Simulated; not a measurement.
# Sb2S3 (Stibnite): spin-orbit coupling beyond the local functionals

Wanted: gaps of Sb2S3 (Stibnite) with and without spin-orbit coupling, with cost.

Calculated with an electronic-structure code; density functionals with and without spin-orbit coupling, plane waves, PAW.

**The experiments to reproduce.**

- Gap 1.73 eV: optical gap; UV-visible absorption, Kubelka-Munk analysis; bulk crystal (natural single crystal) (“Phase transition mechanism and bandgap engineering of Sb2S3 at gigapascal pressures”, 2021, pmc:9814834).

- Gap 1.71 ± 0.03 eV: optical gap, Tauc plot assuming direct allowed transition; UV-vis reflectance, Kubelka-Munk and Tauc plot; powder (crystalline rods about 5.4 um long and 1 um wide, hot-injection synthesis at 150 C for 30 h, dispersed in isop) (“Revealing the formation mechanism and band gap tuning of Sb2S3 nanoparticles”, 2021, pmc:8450970).

- Gap 1.7 eV: optical absorption onset; optical absorption; bulk crystal (130 nm flake exfoliated from a vapor-transport-grown single crystal) (“Ultrafast self-trapping of photoexcited carriers sets the upper limit on antimony trisulfide photovoltaic devices”, 2019, pmc:6778121).

- Gap 1.65 eV: optical absorption onset; optical absorption; film (160 nm hydrothermal polycrystalline film on CdS/FTO) (“Ultrafast self-trapping of photoexcited carriers sets the upper limit on antimony trisulfide photovoltaic devices”, 2019, pmc:6778121).

Most raw output is cut from this account.

## (1) The starting structure

Symmetry: Pnma, No. 62, orthorhombic system. The conventional cell has a = 11.311 Å, b = 3.839 Å, c = 11.223 Å, α = 90.00°, β = 90.00°, γ = 90.00°. Nearest to Sb lie 6 S at 2.52 to 3.16 Å. Sb has 5 S at 2.46 to 2.85 Å nearest. Nearest to S lie 3 Sb at 2.52 to 2.68 Å. Nearest to S lie 5 Sb at 2.46 to 3.11 Å. S has 3 Sb at 2.54 to 3.16 Å nearest. Farther neighbours and most contacts between anions are not listed.

The cell and positions come from the Crystallography Open Database and are kept as given unless a step says otherwise. Spin-orbit coupling is left out unless a step names it. The default PAW set here is soft_2. Its files were made with PBE.

## (2) HSE06, 2×4×2 mesh

This step: DFT, HSE06, plane waves, PAW.

Contents of input.yaml:

```yaml
crystal:
  lattice:
    - [11.311, 0.0, 0.0]
    - [0.0, 3.8389, 0.0]
    - [0.0, 0.0, 11.223]
  atoms:
    - { symbol: Sb, position: [0.47061, 0.25, 0.32595] }
    - { symbol: Sb, position: [0.02939, 0.75, 0.82595] }
    - { symbol: Sb, position: [0.97061, 0.25, 0.17405] }
    - { symbol: Sb, position: [0.52939, 0.75, 0.67405] }
    - { symbol: Sb, position: [0.35059, 0.75, 0.03602] }
    - { symbol: Sb, position: [0.14941, 0.25, 0.53602] }
    - { symbol: Sb, position: [0.85059, 0.75, 0.46398] }
    - { symbol: Sb, position: [0.64941, 0.25, 0.96398] }
    - { symbol: S, position: [0.29214, 0.25, 0.19181] }
    - { symbol: S, position: [0.20786, 0.75, 0.69181] }
    - { symbol: S, position: [0.79214, 0.25, 0.30819] }
    - { symbol: S, position: [0.70786, 0.75, 0.80819] }
    - { symbol: S, position: [0.5498, 0.75, 0.123] }
    - { symbol: S, position: [0.9502, 0.25, 0.623] }
    - { symbol: S, position: [0.0498, 0.75, 0.377] }
    - { symbol: S, position: [0.4502, 0.25, 0.877] }
    - { symbol: S, position: [0.3751, 0.75, 0.4389] }
    - { symbol: S, position: [0.1249, 0.25, 0.9389] }
    - { symbol: S, position: [0.8751, 0.75, 0.0611] }
    - { symbol: S, position: [0.6249, 0.25, 0.5611] }
kpoints:
  mp_grid: { grid: [2, 4, 2] }
  band_path:
    path:
      - [0.0, 0.0, 0.0]
      - [0.5, 0.0, 0.0]
      - [0.5, 0.5, 0.0]
      - [0.0, 0.5, 0.0]
      - [0.0, 0.0, 0.5]
      - [0.5, 0.0, 0.5]
      - [0.5, 0.5, 0.5]
      - [0.0, 0.5, 0.5]
      - [0.0, 0.0, 0.45]
    npoints: 1
hamiltonian:
  xc: hse06
scf:
  occupations: { method: fixed }
  n_extra_bands: 10
output:
  eigenvalues: true
  write_density: true
  write_potential: true
  elf: true
  volumetric_format: npy
```

Command:

```sh
dft run input.yaml --threads 3 --pin off --max-ram 92160MiB --backend cuda --events-out ev --progress --plain --runs-dir out --devices 1 --max-vram 13GiB
```

Wall time 1.9 min (1 × NVIDIA H100 80GB HBM3 (shared by 6 runs) with 3 threads of AMD EPYC 7R13 (Zen 3), shared host); peak memory 2.2 GiB; 4 min of CPU time.

Numbers from this step:

```yaml
gap: 1.816 eV
valence_top_at: Γ
conduction_bottom_at: Z
least_direct_gap: 1.899 eV
exact_exchange_fraction: 0.25
```

The gap is indirect, with the least direct gap 0.08 eV higher.

## (3) HSE06+SOC, 2×4×2 mesh

Spin-orbit coupling can split or shift the edges; a non-collinear run measures by how much.

This step: DFT, HSE06 with spin-orbit coupling, plane waves, PAW.

Edit input.yaml of step 2 so:

```diff
@@ -44,8 +44,7 @@
   occupations: { method: fixed }
-  n_extra_bands: 10
+  n_extra_bands: 20
+magnetization:
+  noncollinear: true
+  spin_orbit: true
 output:
   eigenvalues: true
-  write_density: true
-  write_potential: true
-  elf: true
-  volumetric_format: npy
```

Wall time 11 min (1 × NVIDIA H100 80GB HBM3 (shared by 6 runs) with 3 threads); peak memory 12 GiB.

This step gave:

| Property | Result |
| --- | --- |
| gap | 1.757 eV |
| valence top at | Γ |
| conduction bottom at | k = (0.000, 0.000, 0.450) |
| least direct gap | 1.784 eV |
| exact-exchange fraction | 0.25 |

The gap stands −0.06 eV against HSE06.

## (4) Together

Times are wall times on 1 × NVIDIA H100 80GB HBM3 (shared by 6 runs) with 3 threads of AMD EPYC 7R13 (Zen 3), shared host, good to a factor of about two.

```
level  gap (eV)  with coupling (eV)  change (eV)     time  with coupling
HSE06      1.82                1.76        −0.06  1.9 min         11 min
```

## (5) Summary of results

| Property | Result |
| --- | --- |
| HSE06 | 1.82 eV |
| HSE06+SOC | 1.76 eV |

What this shows: Spin-orbit coupling changes the gap by −0.06 eV and the least direct gap by −0.12 eV. Against experiment, by HSE06+SOC: the gap of 1.76 eV lies +0.03 eV from the measured 1.73 eV (optical, 2021); the direct gap of 1.78 eV lies +0.07 eV from the measured 1.71 ± 0.03 eV (direct, 2021); the gap of 1.76 eV lies +0.06 eV from the measured 1.7 eV (optical, 2019); the gap of 1.76 eV lies +0.11 eV from the measured 1.65 eV (optical, 2019). An exciton line or allowed optical edge lies below the quasiparticle gap by the binding energy; a forbidden edge can push the onset above it. The lattice is static and excitons are left out.

[Paths, hosts, dates, memory and timing lines, banners, echoed tables and standing remarks are left out of the program output.]

[Logs are printed without paths, hosts, clocks, repeated set-up lines and the standing remarks that a program may print on its own settings, such as how far it seeks lower states.]

[Runs of the session that timed out or met a known fault of the program may be left out.]

[Cells called generated may have been cut or substituted from an entry of the Crystallography Open Database or the Materials Project.]

[Hosts, paths, dates, database ids (printed as entryN), source tags and the programs' standing remarks are cut or masked in the printed files.]
